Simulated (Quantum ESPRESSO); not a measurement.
## ZnSe (Stilleite): the gap against the share of exact exchange

How does the gap of ZnSe (Stilleite) depend on the share of exact exchange in a hybrid functional?

Program: Quantum ESPRESSO 7.5. Level of theory: DFT PBE, scalar-relativistic, plane waves, PseudoDojo norm-conserving pseudopotentials, table sr-pbe-0.4.1-standard, in the first sound run; inputs show where later runs differ. Results are calculated unless marked as measured.

### 1. Starting point

Symmetry: F-43m, No. 216, cubic system. The conventional cell has a = 5.668 Å, b = 5.668 Å, c = 5.668 Å, α = 90.00°, β = 90.00°, γ = 90.00°. Nearest to Zn lie 4 Se at 2.45 Å. Nearest to Se lie 4 Zn at 2.45 Å. Farther neighbours and most contacts between anions are not listed.

### 2. Ground state

The semilocal ground state, on a finer mesh, as the point of departure.

Contents of scf.in:

```
&control
   calculation = 'scf'
   prefix = 'x'
   outdir = './tmp'
   pseudo_dir = './pseudo'
   tprnfor = .true.
   tstress = .true.
/
&system
   ibrav = 0
   nat = 2
   ntyp = 2
   ecutwfc = 86.0
   occupations = 'fixed'
   nbnd = 20
/
&electrons
   conv_thr = 1.0d-12
   mixing_beta = 0.7
   electron_maxstep = 100
/
ATOMIC_SPECIES
 Zn     65.3800  Zn.upf
 Se     78.9710  Se.upf
CELL_PARAMETERS angstrom
     0.000000000    2.833800000    2.833800000
     2.833800000    0.000000000    2.833800000
     2.833800000    2.833800000    0.000000000
ATOMIC_POSITIONS crystal
 Zn     0.000000000   0.000000000   0.000000000
 Se     0.750000000   0.750000000   0.750000000
K_POINTS automatic
 8 8 8 0 0 0
```

Launch:

```
$ OMP_NUM_THREADS=1 mpirun -n 4 pw.x -nk 4 -in scf.in > scf.out
```

The program printed:

```text
Program PWSCF v.7.5

     This program is part of the open-source Quantum ESPRESSO suite
     for quantum simulation of materials; please cite
         "P. Giannozzi et al., J. Phys.:Condens. Matter 21 395502 (2009);
         "P. Giannozzi et al., J. Phys.:Condens. Matter 29 465901 (2017);
         "P. Giannozzi et al., J. Chem. Phys. 152 154105 (2020);
     in publications or presentations arising from this work. More details at

     Message from routine setup:
     using ibrav=0 with symmetry is DISCOURAGED, use correct ibrav instead

     G-vector sticks info
     --------------------
     sticks:   dense  smooth     PW     G-vecs:    dense   smooth      PW
     Sum        1369    1369    397                33079    33079    5161

     Using Slab Decomposition

     bravais-lattice index     =            0
     lattice parameter (alat)  =       7.5733  a.u.
     unit-cell volume          =     307.1384 (a.u.)^3
     number of atoms/cell      =            2
     number of atomic types    =            2
     number of electrons       =        36.00
     number of Kohn-Sham states=           20
     kinetic-energy cutoff     =      86.0000  Ry
     charge density cutoff     =     344.0000  Ry
     scf convergence threshold =      1.0E-12
     mixing beta               =       0.7000
     number of iterations used =            8  plain     mixing
     Exchange-correlation= PBE
                           (   1   4   3   4   0   0   0)

     celldm(1)=   7.573263  celldm(2)=   0.000000  celldm(3)=   0.000000
     celldm(4)=   0.000000  celldm(5)=   0.000000  celldm(6)=   0.000000

     crystal axes: (cart. coord. in units of alat)
               a(1) = (   0.000000   0.707107   0.707107 )
               a(2) = (   0.707107   0.000000   0.707107 )
               a(3) = (   0.707107   0.707107   0.000000 )

     reciprocal axes: (cart. coord. in units 2 pi/alat)
               b(1) = ( -0.707107  0.707107  0.707107 )
               b(2) = (  0.707107 -0.707107  0.707107 )
               b(3) = (  0.707107  0.707107 -0.707107 )

     PseudoPot. # 1 for Zn read from file:
     ./pseudo/Zn.upf
     Pseudo is Norm-conserving + core correction, Zval = 20.0
     Using radial grid of 1326 points,  6 beta functions with:
                l(1) =   0
                l(2) =   0
                l(3) =   1
                l(4) =   1
                l(5) =   2
                l(6) =   2

     PseudoPot. # 2 for Se read from file:
     ./pseudo/Se.upf
     Pseudo is Norm-conserving + core correction, Zval = 16.0
     Using radial grid of 1214 points,  6 beta functions with:
                l(1) =   0
                l(2) =   0
                l(3) =   1
                l(4) =   1
                l(5) =   2
                l(6) =   2

     atomic species   valence    mass     pseudopotential
     Zn               20.00    65.38000     Zn( 1.00)
     Se               16.00    78.97100     Se( 1.00)

     24 Sym. Ops. (no inversion) found

   Cartesian axes

     site n.     atom                  positions (alat units)
         1        Zn     tau(   1) = (   0.0000000   0.0000000   0.0000000  )
         2        Se     tau(   2) = (   1.0606602   1.0606602   1.0606602  )

     number of k points=    29
                       cart. coord. in units 2pi/alat
        k(    1) = (   0.0000000   0.0000000   0.0000000), wk =   0.0039062
        k(    2) = (   0.0883883   0.0883883  -0.0883883), wk =   0.0312500
        k(    3) = (   0.1767767   0.1767767  -0.1767767), wk =   0.0312500
        k(    4) = (   0.2651650   0.2651650  -0.2651650), wk =   0.0312500
        k(    5) = (  -0.3535534  -0.3535534   0.3535534), wk =   0.0156250
        k(    6) = (   0.1767767   0.0000000   0.0000000), wk =   0.0234375
        k(    7) = (   0.2651650   0.0883883  -0.0883883), wk =   0.0937500
        k(    8) = (   0.3535534   0.1767767  -0.1767767), wk =   0.0937500
        k(    9) = (  -0.2651650  -0.4419417   0.4419417), wk =   0.0937500
        k(   10) = (  -0.1767767  -0.3535534   0.3535534), wk =   0.0937500
        k(   11) = (  -0.0883883  -0.2651650   0.2651650), wk =   0.0937500
        k(   12) = (   0.0000000  -0.1767767   0.1767767), wk =   0.0468750
        k(   13) = (   0.3535534   0.0000000   0.0000000), wk =   0.0234375
        k(   14) = (   0.4419417   0.0883883  -0.0883883), wk =   0.0937500
        k(   15) = (  -0.1767767  -0.5303301   0.5303301), wk =   0.0937500
        k(   16) = (  -0.0883883  -0.4419417   0.4419417), wk =   0.0937500
[...]
k(   22) = (   0.3535534   0.1767767   0.0000000), wk =   0.0937500
        k(   23) = (  -0.2651650  -0.4419417   0.6187184), wk =   0.1875000
        k(   24) = (  -0.1767767  -0.3535534   0.5303301), wk =   0.0937500
        k(   25) = (  -0.1767767  -0.5303301   0.7071068), wk =   0.0937500
        k(   26) = (  -0.0883883  -0.4419417   0.6187184), wk =   0.1875000
        k(   27) = (   0.0000000  -0.3535534   0.5303301), wk =   0.0937500
        k(   28) = (  -0.7071068   0.1767767  -0.0000000), wk =   0.0468750
        k(   29) = (  -0.7071068   0.3535534   0.0000000), wk =   0.0234375

     Dense  grid:    33079 G-vectors     FFT dimensions: (  45,  45,  45)

     Initial potential from superposition of free atoms

     starting charge      35.9998, renormalised to      36.0000
     Starting wfcs are   19 randomized atomic wfcs +    1 random wfcs

     per-process dynamical memory:    36.0 Mb

     Self-consistent Calculation

     iteration #  1     ecut=    86.00 Ry     beta= 0.70
     Davidson diagonalization with overlap
     ethr =  1.00E-02,  avg # of iterations =  4.7

     Threshold (ethr) on eigenvalues was too large:
     Diagonalizing with lowered threshold

     Davidson diagonalization with overlap
     ethr =  1.93E-04,  avg # of iterations =  2.7

     total energy              =    -660.63446945 Ry
     estimated scf accuracy    <       0.06808265 Ry

     iteration #  2     ecut=    86.00 Ry     beta= 0.70
     Davidson diagonalization with overlap
     ethr =  1.89E-04,  avg # of iterations =  2.2

     total energy              =    -660.65323574 Ry
     estimated scf accuracy    <       0.03009825 Ry

     iteration #  3     ecut=    86.00 Ry     beta= 0.70
     Davidson diagonalization with overlap
     ethr =  8.36E-05,  avg # of iterations =  2.0

     total energy              =    -660.65994958 Ry
     estimated scf accuracy    <       0.00040780 Ry

     iteration #  4     ecut=    86.00 Ry     beta= 0.70
     Davidson diagonalization with overlap
     ethr =  1.13E-06,  avg # of iterations =  2.8

     total energy              =    -660.66001421 Ry
     estimated scf accuracy    <       0.00003952 Ry

     iteration #  5     ecut=    86.00 Ry     beta= 0.70
     Davidson diagonalization with overlap
     ethr =  1.10E-07,  avg # of iterations =  2.0

     total energy              =    -660.66001883 Ry
     estimated scf accuracy    <       0.00000136 Ry

     iteration #  6     ecut=    86.00 Ry     beta= 0.70
     Davidson diagonalization with overlap
     ethr =  3.77E-09,  avg # of iterations =  2.8

     total energy              =    -660.66001938 Ry
     estimated scf accuracy    <       0.00000017 Ry

     iteration #  7     ecut=    86.00 Ry     beta= 0.70
     Davidson diagonalization with overlap
     ethr =  4.72E-10,  avg # of iterations =  2.1

     total energy              =    -660.66001942 Ry
     estimated scf accuracy    <          3.2E-09 Ry

     iteration #  8     ecut=    86.00 Ry     beta= 0.70
     Davidson diagonalization with overlap
     ethr =  8.77E-12,  avg # of iterations =  3.1

     total energy              =    -660.66001942 Ry
     estimated scf accuracy    <          2.2E-09 Ry

     iteration #  9     ecut=    86.00 Ry     beta= 0.70
     Davidson diagonalization with overlap
     ethr =  6.20E-12,  avg # of iterations =  2.0

     total energy              =    -660.66001942 Ry
     estimated scf accuracy    <          3.3E-10 Ry

     iteration # 10     ecut=    86.00 Ry     beta= 0.70
     Davidson diagonalization with overlap
     ethr =  9.07E-13,  avg # of iterations =  2.0

     End of self-consistent calculation

          k = 0.0000 0.0000 0.0000 (  4111 PWs)   bands (ev):

  -116.8559 -71.0160 -71.0160 -71.0160 -38.5346 -38.5346 -38.5346 -38.5298
   -38.5298  -4.8766   1.8456   1.8456   1.8456   2.2143   2.2143   8.3828
     8.3828   8.3828   9.6723  14.1996

          k = 0.0884 0.0884-0.0884 (  4147 PWs)   bands (ev):

  -116.8559 -71.0161 -71.0160 -71.0160 -38.5346 -38.5346 -38.5346 -38.5298
   -38.5298  -4.7761   1.8526   1.8615   1.8615   2.2130   2.2130   7.0676
     8.2313   8.2313  10.6580  14.1388

          k = 0.1768 0.1768-0.1768 (  4140 PWs)   bands (ev):

  -116.8559 -71.0161 -71.0160 -71.0160 -38.5346 -38.5345 -38.5345 -38.5298
   -38.5298  -4.5151   1.8963   1.8963   1.9080   2.2146   2.2146   5.3412
     7.9073   7.9073  11.1341  14.9507

          k = 0.2652 0.2652-0.2652 (  4158 PWs)   bands (ev):

  -116.8559 -71.0161 -71.0161 -71.0161 -38.5346 -38.5345 -38.5345 -38.5298
   -38.5298  -4.2220   1.9241   1.9241   2.1027   2.2253   2.2253   3.9011
     7.6250   7.6250  11.0151  14.8465

          k =-0.3536-0.3536 0.3536 (  4140 PWs)   bands (ev):

  -116.8559 -71.0161 -71.0161 -71.0161 -38.5346 -38.5345 -38.5345 -38.5298
   -38.5298  -4.0888   1.9331   1.9331   2.2330   2.2330   2.3741   3.1625
     7.5169   7.5169  10.9310  14.7783

          k = 0.1768 0.0000 0.0000 (  4124 PWs)   bands (ev):

  -116.8559 -71.0161 -71.0160 -71.0160 -38.5346 -38.5346 -38.5346 -38.5298
   -38.5298  -4.7425   1.8375   1.8755   1.8755   2.2030   2.2214   7.0656
     7.9598   7.9598  11.1009  13.4540

          k = 0.2652 0.0884-0.0884 (  4125 PWs)   bands (ev):

  -116.8559 -71.0161 -71.0161 -71.0161 -38.5347 -38.5345 -38.5345 -38.5298
   -38.5298  -4.5342   1.8548   1.9125   1.9163   2.1978   2.2278   5.7786
     7.5804   7.6277  11.8102  13.3946

          k = 0.3536 0.1768-0.1768 (  4146 PWs)   bands (ev):

  -116.8559 -71.0161 -71.0161 -71.0161 -38.5346 -38.5345 -38.5345 -38.5298
   -38.5298  -4.2475   1.9106   1.9452   2.0227   2.2177   2.2352   4.3666
     7.1900   7.3177  11.8152  14.1395

          k =-0.2652-0.4419 0.4419 (  4138 PWs)   bands (ev):

[...]
6.8355   7.2863  11.7169  14.2747

          k =-0.1768-0.3536 0.3536 (  4137 PWs)   bands (ev):

[...]
6.7180   7.4959  11.7579  14.4493

          k =-0.0884-0.2652 0.2652 (  4133 PWs)   bands (ev):

[...]
6.9160   7.8566  11.8549  14.5857

          k = 0.0000-0.1768 0.1768 (  4127 PWs)   bands (ev):

[...]
7.4976   8.1799  11.4619  13.9550

          k = 0.3536 0.0000 0.0000 (  4088 PWs)   bands (ev):

[...]
7.1364   7.1364  12.3139  12.4162

          k = 0.4419 0.0884-0.0884 (  4116 PWs)   bands (ev):

[...]
6.5947   6.8310  12.1661  12.8463

          k =-0.1768-0.5303 0.5303 (  4143 PWs)   bands (ev):

[...]
5.9455   6.7962  12.1421  13.9836

          k =-0.0884-0.4419 0.4419 (  4137 PWs)   bands (ev):

[...]
5.5862   7.0459  12.3358  14.5501

          k = 0.0000-0.3536 0.3536 (  4147 PWs)   bands (ev):

[...]
k = 0.5303-0.0000 0.0000 (  4112 PWs)   bands (ev):

[...]
k =-0.0884-0.6187 0.6187 (  4135 PWs)   bands (ev):

[...]
k = 0.0000-0.5303 0.5303 (  4149 PWs)   bands (ev):

[...]
k =-0.7071 0.0000 0.0000 (  4136 PWs)   bands (ev):

[...]
k = 0.3536 0.1768 0.0000 (  4140 PWs)   bands (ev):

[...]
6.6535   7.4603  12.5257  13.2770

          k =-0.2652-0.4419 0.6187 (  4138 PWs)   bands (ev):

[...]
6.1145   7.1020  12.6481  13.9461

          k =-0.1768-0.3536 0.5303 (  4136 PWs)   bands (ev):

[...]
5.9793   6.9224  12.6161  13.9397

          k =-0.1768-0.5303 0.7071 (  4134 PWs)   bands (ev):

[...]
6.0297   6.4771  12.5408  12.8210

          k =-0.0884-0.4419 0.6187 (  4141 PWs)   bands (ev):

  -116.8559 -71.0161 -71.0161 -71.0161 -38.5346 -38.5344 -38.5343 -38.5298
   -38.5297  -3.8597   1.9494   2.0364   2.1487   2.2240   2.4597   3.7132
     5.5085   6.3272  12.7602  13.9868

          k = 0.0000-0.3536 0.5303 (  4146 PWs)   bands (ev):

  -116.8559 -71.0161 -71.0161 -71.0161 -38.5346 -38.5345 -38.5343 -38.5298
   -38.5297  -3.9020   1.9586   2.0105   2.1737   2.2104   2.4165   3.7952
     5.3980   6.6318  13.0398  14.4010

          k =-0.7071 0.1768-0.0000 (  4140 PWs)   bands (ev):

  -116.8559 -71.0161 -71.0161 -71.0161 -38.5347 -38.5344 -38.5343 -38.5299
   -38.5297  -3.8186   1.9214   2.0729   2.1173   2.2444   2.4564   3.6664
     5.9039   5.9505  12.2643  12.6758

          k =-0.7071 0.3536 0.0000 (  4156 PWs)   bands (ev):

  -116.8559 -71.0161 -71.0161 -71.0161 -38.5346 -38.5345 -38.5343 -38.5298
   -38.5297  -3.8161   1.9624   2.0530   2.1818   2.1855   2.5150   3.7042
     5.6258   5.7262  13.8688  13.9393

     highest occupied, lowest unoccupied level (ev):     8.3828    9.6723

!    total energy              =    -660.66001942 Ry
     estimated scf accuracy    <          4.3E-13 Ry

     The total energy is the sum of the following terms:
     one-electron contribution =    -488.46320751 Ry
     hartree contribution      =     249.94672155 Ry
     xc contribution           =     -93.40040378 Ry
     ewald contribution        =    -328.74312968 Ry

     convergence has been achieved in  10 iterations

     Forces acting on atoms (cartesian axes, Ry/au):

     atom    1 type  1   force =     0.00000000    0.00000000    0.00000000
     atom    2 type  2   force =     0.00000000    0.00000000    0.00000000

     Total force =     0.000000     Total SCF correction =     0.000000

     Computing stress (Cartesian axis) and pressure

          total   stress  (Ry/bohr**3)                   (kbar)     P=       20.22
   0.00013747  -0.00000000  -0.00000000           20.22       -0.00       -0.00
  -0.00000000   0.00013747  -0.00000000           -0.00       20.22       -0.00
  -0.00000000  -0.00000000   0.00013747           -0.00       -0.00       20.22

     Writing all to output data dir ./tmp/x.save/ :
     XML data file, charge density, pseudopotentials, collected wavefunctions

   JOB DONE.
```

It took 12 s on 4 MPI ranks of Intel Xeon Platinum 8375C at 2.90GHz (Ice Lake), shared host; peak memory 0.09 GiB; 46 s of CPU time.

This step gave:

```yaml
free_energy: -8988.7375 eV
energy_per_atom: -4494.3687 eV
volume_per_atom: 22.76 Å³
pressure: 2.022 GPa
gap_on_the_ground_state_mesh: 1.290 eV
```

At this level the gap is 1.29 eV on the k-mesh of the self-consistent run, which can miss the band edges.

(Part 1 of 3 ends here.)

[Launcher and loader lines and one remark on files are left out of these logs.]

[Logs are printed without paths, hosts, clocks, repeated set-up lines and the standing remarks that a program may print on its own settings, such as how far it seeks lower states.]

[Hosts, paths, dates, database ids (printed as entryN), source tags and the programs' standing remarks are cut or masked in the printed files.]
